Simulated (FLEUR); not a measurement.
# Magnetic state of SrCuO2 from several starts, part 2 of 3

A self-consistent run ends on one state, which hangs on the start. Several orders of SrCuO2 are started in FLEUR and their energies compared.

FLEUR MaX-R8.1; PBE with U = 6 eV on Cu d; all-electron FLAPW, Dirac cores, scalar-relativistic bands.

So far. Step 2 (Run 1 (ferro ++)): After 57 cycles the largest moment is only 0.065 μB, under the 0.15 μB from which a state is called magnetic here.

**3. Order 2, typed as antiferro +-**

An opposed order shows whether neighbours prefer unlike signs.

inp.xml

```
<?xml version="1.0" encoding="UTF-8" standalone="no"?>
<fleurInput fleurInputVersion="0.39">
   <comment>
      SrCuO2
   </comment>
   <calculationSetup>
      <cutoffs Kmax="4.4" Gmax="13.2" GmaxXC="13.2" numbands="0"/>
      <scfLoop itmax="120" minDistance="0.0001" maxIterBroyd="15" imix="Anderson" alpha="0.05" precondParam="0.0" spinf="2.0" sdNocoIR="T"/>
      <coreElectrons ctail="T" frcor="F" kcrel="0" coretail_lmax="0"/>
      <xcFunctional name="pbe" relativisticCorrections="F"/>
      <magnetism jspins="2"/>
      <soc l_soc="F" theta="0.0" phi="0.0" spav="F"/>
      <expertModes spex="0" secvar="F"/>
      <geometryOptimization l_f="F" forcealpha="1.0" forcemix="BFGS" epsdisp="0.00001" epsforce="0.00001"/>
      <ldaU l_linMix="F" mixParam="0.05" spinf="1.0"/>
   </calculationSetup>
   <cell>
      <bzIntegration valenceElectrons="66.0" mode="hist" fermiSmearingEnergy="0.00183747">
         <kPointListSelection listName="default-1"/>
         <xi:include xmlns:xi="http://www.w3.org/2001/XInclude" href="kpts.xml"> </xi:include>
      </bzIntegration>
      <xi:include xmlns:xi="http://www.w3.org/2001/XInclude" href="sym.xml"> </xi:include>
      <bulkLattice scale="1.0">
         <bravaisMatrix>
            <row-1>    3.3684368170994996   -15.4258249064791766     0.0000000000000000</row-1>
            <row-2>    3.3684368170994996    15.4258249064791766     0.0000000000000000</row-2>
            <row-3>    0.0000000000000000     0.0000000000000000     7.4096161345565994</row-3>
         </bravaisMatrix>
      </bulkLattice>
   </cell>
   <atomSpecies>
      <species name="Strontium (Sr)" element="Sr" atomicNumber="38">
         <mtSphere radius="2.8" gridPoints="1201" logIncrement="0.0108"/>
         <atomicCutoffs lmax="10" lnonsphr="8"/>
         <electronConfig flipSpins="F">
            <coreConfig>(1s1/2) (2s1/2) (2p1/2) (2p3/2) (3s1/2) (3p1/2) (3p3/2) (3d3/2) (3d5/2)</coreConfig>
            <valenceConfig>(4s1/2) (4p1/2) (4p3/2) (5s1/2)</valenceConfig>
         </electronConfig>
         <energyParameters s="5" p="5" d="4" f="4"/>
         <lo type="SCLO" l="0" n="4" eDeriv="0"/>
         <lo type="SCLO" l="1" n="4" eDeriv="0"/>
      </species>
      <species name="Copper (Cu1.000" element="Cu" atomicNumber="29">
         <mtSphere radius="2.23" gridPoints="955" logIncrement="0.0131"/>
         <atomicCutoffs lmax="8" lnonsphr="6"/>
         <electronConfig flipSpins="F">
            <coreConfig>(1s1/2) (2s1/2) (2p1/2) (2p3/2) (3s1/2) (3p1/2) (3p3/2)</coreConfig>
            <valenceConfig>(4s1/2) (3d3/2) (3d5/2)</valenceConfig>
            <stateOccupation state="(4s1/2)" spinUp="1.0" spinDown="0.0"/>
         </electronConfig>
         <energyParameters s="4" p="4" d="3" f="4"/>
         <ldaU l="2" U="6.0" J="0.0" l_amf="F"/>
      </species>
      <species name="Copper (Cu-1.000" element="Cu" atomicNumber="29">
         <mtSphere radius="2.23" gridPoints="955" logIncrement="0.0131"/>
         <atomicCutoffs lmax="8" lnonsphr="6"/>
         <electronConfig flipSpins="F">
            <coreConfig>(1s1/2) (2s1/2) (2p1/2) (2p3/2) (3s1/2) (3p1/2) (3p3/2)</coreConfig>
            <valenceConfig>(4s1/2) (3d3/2) (3d5/2)</valenceConfig>
            <stateOccupation state="(4s1/2)" spinUp="0.0" spinDown="1.0"/>
         </electronConfig>
         <energyParameters s="4" p="4" d="3" f="4"/>
         <ldaU l="2" U="6.0" J="0.0" l_amf="F"/>
      </species>
      <species name="Oxygen (O)" element="O" atomicNumber="8">
         <mtSphere radius="1.26" gridPoints="541" logIncrement="0.0192"/>
         <atomicCutoffs lmax="6" lnonsphr="4"/>
         <electronConfig flipSpins="F">
            <coreConfig>(1s1/2)</coreConfig>
            <valenceConfig>(2s1/2) (2p1/2) (2p3/2)</valenceConfig>
            <stateOccupation state="(2p1/2)" spinUp="0.666667" spinDown="0.666667"/>
            <stateOccupation state="(2p3/2)" spinUp="1.333333" spinDown="1.333333"/>
         </electronConfig>
         <energyParameters s="2" p="2" d="3" f="4"/>
      </species>
   </atomSpecies>
   <atomGroups>
      <atomGroup species="Strontium (Sr)">
         <relPos label="                   1">-.3314000000 .3314000000 1.000/4.000</relPos>
         <force calculate="T" relaxXYZ="TTT"/>
      </atomGroup>
      <atomGroup species="Strontium (Sr)">
         <relPos label="                   2">.3314000000 -.3314000000 -1.000/4.000</relPos>
         <force calculate="T" relaxXYZ="TTT"/>
      </atomGroup>
      <atomGroup species="Copper (Cu1.000">
         <relPos label="                   3">-.0610000000 .0610000000 1.000/4.000</relPos>
         <force calculate="T" relaxXYZ="TTT"/>
      </atomGroup>
      <atomGroup species="Copper (Cu-1.000">
         <relPos label="                   4">.0610000000 -.0610000000 -1.000/4.000</relPos>
         <force calculate="T" relaxXYZ="TTT"/>
      </atomGroup>
      <atomGroup species="Oxygen (O)">
         <relPos label="                   5">.0550000000 -.0550000000 1.000/4.000</relPos>
         <force calculate="T" relaxXYZ="TTT"/>
      </atomGroup>
      <atomGroup species="Oxygen (O)">
         <relPos label="                   6">-.0550000000 .0550000000 -1.000/4.000</relPos>
         <force calculate="T" relaxXYZ="TTT"/>
      </atomGroup>
      <atomGroup species="Oxygen (O)">
         <relPos label="                   7">-.1780000000 .1780000000 1.000/4.000</relPos>
         <force calculate="T" relaxXYZ="TTT"/>
      </atomGroup>
      <atomGroup species="Oxygen (O)">
         <relPos label="                   8">.1780000000 -.1780000000 -1.000/4.000</relPos>
         <force calculate="T" relaxXYZ="TTT"/>
      </atomGroup>
   </atomGroups>
   <output dos="F" band="F" slice="F">
      <bandDOS minEnergy="-.5*Htr" maxEnergy="0.5*Htr" sigma="0.015" storeEVData="T"/>
      <plotting iplot="0" polar="F">
         <plot TwoD="T" vec1="  1.0  0.0  0.0" vec2="  0.0  1.0  0.0" vec3="  0.0  0.0  1.0" zero="  0.0  0.0  0.0" file="plot"/>
      </plotting>
      <moessbauerParams electricFieldGradient="F" isomerShift="F" coreHyperfine="F" valenceHyperfine="F"/>
   </output>
</fleurInput>
```

crystal.txt

```
SrCuO2
&input film=F cartesian=F /
1.78250000000  -8.16299500000  0.00000000000
1.78250000000  8.16299500000  0.00000000000
0.00000000000  0.00000000000  3.92100000000
1.8897261246
1.0 1.0 1.0

8
38 0.66860000000  0.33140000000  0.25000000000
38 0.33140000000  0.66860000000  0.75000000000
29 0.93900000000  0.06100000000  0.25000000000 : 1.000
29 0.06100000000  0.93900000000  0.75000000000 : -1.000
8 0.05500000000  0.94500000000  0.25000000000
8 0.94500000000  0.05500000000  0.75000000000
8 0.82200000000  0.17800000000  0.25000000000
8 0.17800000000  0.82200000000  0.75000000000

&kpt div1=8 div2=8 div3=8 gamma=T /
```

Started as:

```console
$ OMP_NUM_THREADS=1 inpgen -f crystal.txt > inpgen.log  # inp.xml is then edited as shown
$ OMP_NUM_THREADS=1 mpirun -n 8 fleur_MPI > fleur.log
```

The program printed:

```text
[banner, memory and clock lines left out]
Welcome to FLEUR        (www.flapw.de)
      MaX-Release 8.1          (www.max-centre.eu)

 ========== k-point set info ==========
 Selected k-point list: default-1
 k-point list type: mesh
 0 x 0 x 0
 Number of k points: 112

 ------------Calculation Setup---------------------------
 Number of PE/node        :            8
 Number of OMP-threads    :            1
 k-points in parallel     :            8
 pe's per k-point         :            1
 No of k-point loops      :           14
 Eigenvalue solver        :       lapack
 Number of basis functions:         1180
 Approximate size of matrices (H+S) per k-point:         0.041 GB
 no density matrix found ... skipping LDA+U
 Reset of history
 Iteration:     1   Distance:      37.72300995 me/bohr^3
 Iteration:     2   Distance:      24.69305620 me/bohr^3
 Iteration:     3   Distance:      20.55335664 me/bohr^3
 Iteration:     4   Distance:      12.94680368 me/bohr^3
 Iteration:     5   Distance:      12.74921907 me/bohr^3
 Iteration:     6   Distance:       6.95347453 me/bohr^3
 Iteration:     7   Distance:       3.62973423 me/bohr^3
 Iteration:     8   Distance:       2.22274026 me/bohr^3
 Iteration:     9   Distance:       1.10630429 me/bohr^3
 Iteration:    10   Distance:       1.01891624 me/bohr^3
 Iteration:    11   Distance:       0.96649305 me/bohr^3
 Iteration:    12   Distance:       0.66185108 me/bohr^3
 Iteration:    13   Distance:       0.36521722 me/bohr^3
 Iteration:    14   Distance:       0.36553215 me/bohr^3
 Iteration:    15   Distance:       0.20709481 me/bohr^3
 Iteration:    16   Distance:       0.15714011 me/bohr^3
 Iteration:    17   Distance:       0.12457835 me/bohr^3
 Iteration:    18   Distance:       0.07565901 me/bohr^3
 Iteration:    19   Distance:       0.05351207 me/bohr^3
 Iteration:    20   Distance:       0.02509717 me/bohr^3
 Iteration:    21   Distance:       0.02836783 me/bohr^3
 Iteration:    22   Distance:       0.01866069 me/bohr^3
 Iteration:    23   Distance:       0.00523379 me/bohr^3
 Iteration:    24   Distance:       0.00691410 me/bohr^3
 Iteration:    25   Distance:       0.00212949 me/bohr^3
 Iteration:    26   Distance:       0.00072067 me/bohr^3
 Iteration:    27   Distance:       0.00051136 me/bohr^3
 Iteration:    28   Distance:       0.00025196 me/bohr^3
 Iteration:    29   Distance:       0.00008020 me/bohr^3

 ********************************************************************
 Run finished successfully
 Stop message:
   all done
 ********************************************************************

--- out.xml (last complete iteration) ---
<iteration numberForCurrentRun="   29" overallNumber="   29">
         [... left out ...]
         <bandgap value="0.4114087615" units="eV"/>
         <sumValenceSingleParticleEnergies value="2.2328148227" units="Htr"/>
         <FermiEnergy value="0.3794933102" units="Htr"/>
         <valenceDensity>
            <mtCharges spin="1">
               <mtCharge atomType="1" total="4.1851135" s="1.0360847" p="2.9489926" d="0.1636181" f="0.0265173"/>
               <mtCharge atomType="2" total="4.1816770" s="1.0355025" p="2.9483963" d="0.1614624" f="0.0264058"/>
               <mtCharge atomType="3" total="5.1076599" s="0.1849554" p="0.1875651" d="4.6913285" f="0.0316979"/>
               <mtCharge atomType="4" total="4.9332768" s="0.1859611" p="0.1844996" d="4.5191795" f="0.0316686"/>
               <mtCharge atomType="5" total="1.9430035" s="0.6217224" p="1.3191148" d="0.0019057" f="0.0002201"/>
               <mtCharge atomType="6" total="1.9586914" s="0.6225113" p="1.3340124" d="0.0019058" f="0.0002219"/>
               <mtCharge atomType="7" total="1.9524046" s="0.6169595" p="1.3344731" d="0.0008489" f="0.0001019"/>
               <mtCharge atomType="8" total="1.9414714" s="0.6160108" p="1.3245215" d="0.0008202" f="0.0000984"/>
            </mtCharges>
            <mtCharges spin="2">
               <mtCharge atomType="1" total="4.1816770" s="1.0355025" p="2.9483963" d="0.1614624" f="0.0264058"/>
               <mtCharge atomType="2" total="4.1851135" s="1.0360847" p="2.9489926" d="0.1636181" f="0.0265173"/>
               <mtCharge atomType="3" total="4.9332768" s="0.1859611" p="0.1844996" d="4.5191795" f="0.0316686"/>
               <mtCharge atomType="4" total="5.1076599" s="0.1849554" p="0.1875651" d="4.6913285" f="0.0316979"/>
               <mtCharge atomType="5" total="1.9586914" s="0.6225113" p="1.3340124" d="0.0019058" f="0.0002219"/>
               <mtCharge atomType="6" total="1.9430035" s="0.6217224" p="1.3191148" d="0.0019057" f="0.0002201"/>
               <mtCharge atomType="7" total="1.9414714" s="0.6160108" p="1.3245215" d="0.0008202" f="0.0000984"/>
               <mtCharge atomType="8" total="1.9524046" s="0.6169595" p="1.3344731" d="0.0008489" f="0.0001019"/>
            </mtCharges>
            <spinDependentCharge spin="1" total="33.0000000" interstitial="6.7967019" mtSpheres="26.2032981"/>
            <spinDependentCharge spin="2" total="33.0000000" interstitial="6.7967019" mtSpheres="26.2032981"/>
            <totalCharge value="66.0000000000"/>
         </valenceDensity>
         [... left out ...]
         <magneticMomentsInMTSpheres units="muBohr">
            <globalMagMoment atomType="1" vec="0.00000   0.00000   0.00344"/>
            <localMagMoment atomType="1" vec="0.00000   0.00000   0.00344"/>
            <globalMagMoment atomType="2" vec="0.00000   0.00000  -0.00344"/>
            <localMagMoment atomType="2" vec="0.00000   0.00000  -0.00344"/>
            <globalMagMoment atomType="3" vec="0.00000   0.00000   0.17442"/>
            <localMagMoment atomType="3" vec="0.00000   0.00000   0.17442"/>
            <globalMagMoment atomType="4" vec="0.00000   0.00000  -0.17442"/>
            <localMagMoment atomType="4" vec="0.00000   0.00000  -0.17442"/>
            <globalMagMoment atomType="5" vec="0.00000   0.00000  -0.01569"/>
            <localMagMoment atomType="5" vec="0.00000   0.00000  -0.01569"/>
            <globalMagMoment atomType="6" vec="0.00000   0.00000   0.01569"/>
            <localMagMoment atomType="6" vec="0.00000   0.00000   0.01569"/>
            <globalMagMoment atomType="7" vec="0.00000   0.00000   0.01093"/>
            <localMagMoment atomType="7" vec="0.00000   0.00000   0.01093"/>
            <globalMagMoment atomType="8" vec="0.00000   0.00000  -0.01093"/>
            <localMagMoment atomType="8" vec="0.00000   0.00000  -0.01093"/>
         </magneticMomentsInMTSpheres>
         [... left out ...]
         <totalEnergy value="    -9970.7514896446" units="Htr">
            <sumOfEigenvalues value="    -5759.5300855605">
               <coreElectrons value="-5761.7629003832"/>
               <valenceElectrons value="2.2328148227"/>
            </sumOfEigenvalues>
            <densityCoulombPotentialIntegral value="-15482.0147437771"/>
            <densityEffectivePotentialIntegral value="-15976.1353765894"/>
            <chargeDenXCDenIntegral value="-380.0993502631"/>
            <FockExchangeEnergyValence value="0.0000000000"/>
            <FockExchangeEnergyCore value="0.0000000000"/>
         [... left out ...]
            <dftUCorrection value="-1.8852524004"/>
            <tkbTimesEntropy value="0.0000818098"/>
            <freeEnergy value="-9970.7515714545"/>
            <extrapolationTo0K value="-9970.7515305495"/>
         </totalEnergy>
         [... left out ...]
         <ldaUDensityMatrixConvergence>
            <distance spin="1" distance="0.000008"/>
            <distance spin="2" distance="0.000008"/>
         </ldaUDensityMatrixConvergence>
         <densityConvergence units="me/bohr^3">
            <chargeDensity spin="1" distance="0.0000515053"/>
            <chargeDensity spin="2" distance="0.0000515118"/>
            <overallChargeDensity distance="0.0000646575"/>
            <spinDensity distance="0.0000801992"/>
         </densityConvergence>
      </iteration>
```

Wall time 24 min (8 MPI ranks of Arm Neoverse V1, shared host); peak memory 1.9 GiB.

Spin moment in the muffin-tin sphere by atom:

```
atom  spin moment in the muffin-tin sphere (μB)
 Sr1                                      0.003
 Sr2                                     -0.003
 Cu3                                      0.174
 Cu4                                     -0.174
  O5                                     -0.016
  O6                                      0.016
  O7                                      0.011
  O8                                     -0.011
```

This step gave:

```
free energy                                                       : -271317.9722 eV
program's band gap on this mesh (in a metal only a level spacing) : 0.4114 eV
magnetization                                                     : 0 μB
final state                                                       : antiferromagnetic
```

It lies 17.7 meV a seeded atom under the first start, and its largest moment is 0.174 μB against 0.0645 μB.

(Part 2 of 3 ends here.)

[Logs and program files are shortened in this print: banners, set-up blocks, solver, clock and traceback lines can be left out without a mark of their own.]

[Logs are printed without paths, hosts, clocks, repeated set-up lines and the standing remarks that a program may print on its own settings, such as how far it seeks lower states.]

[Hosts, paths, dates, database ids (printed as entryN), source tags and the programs' standing remarks are cut or masked in the printed files.]

[Where a cell is said to come from a database of computed structures, the database is the Materials Project.]
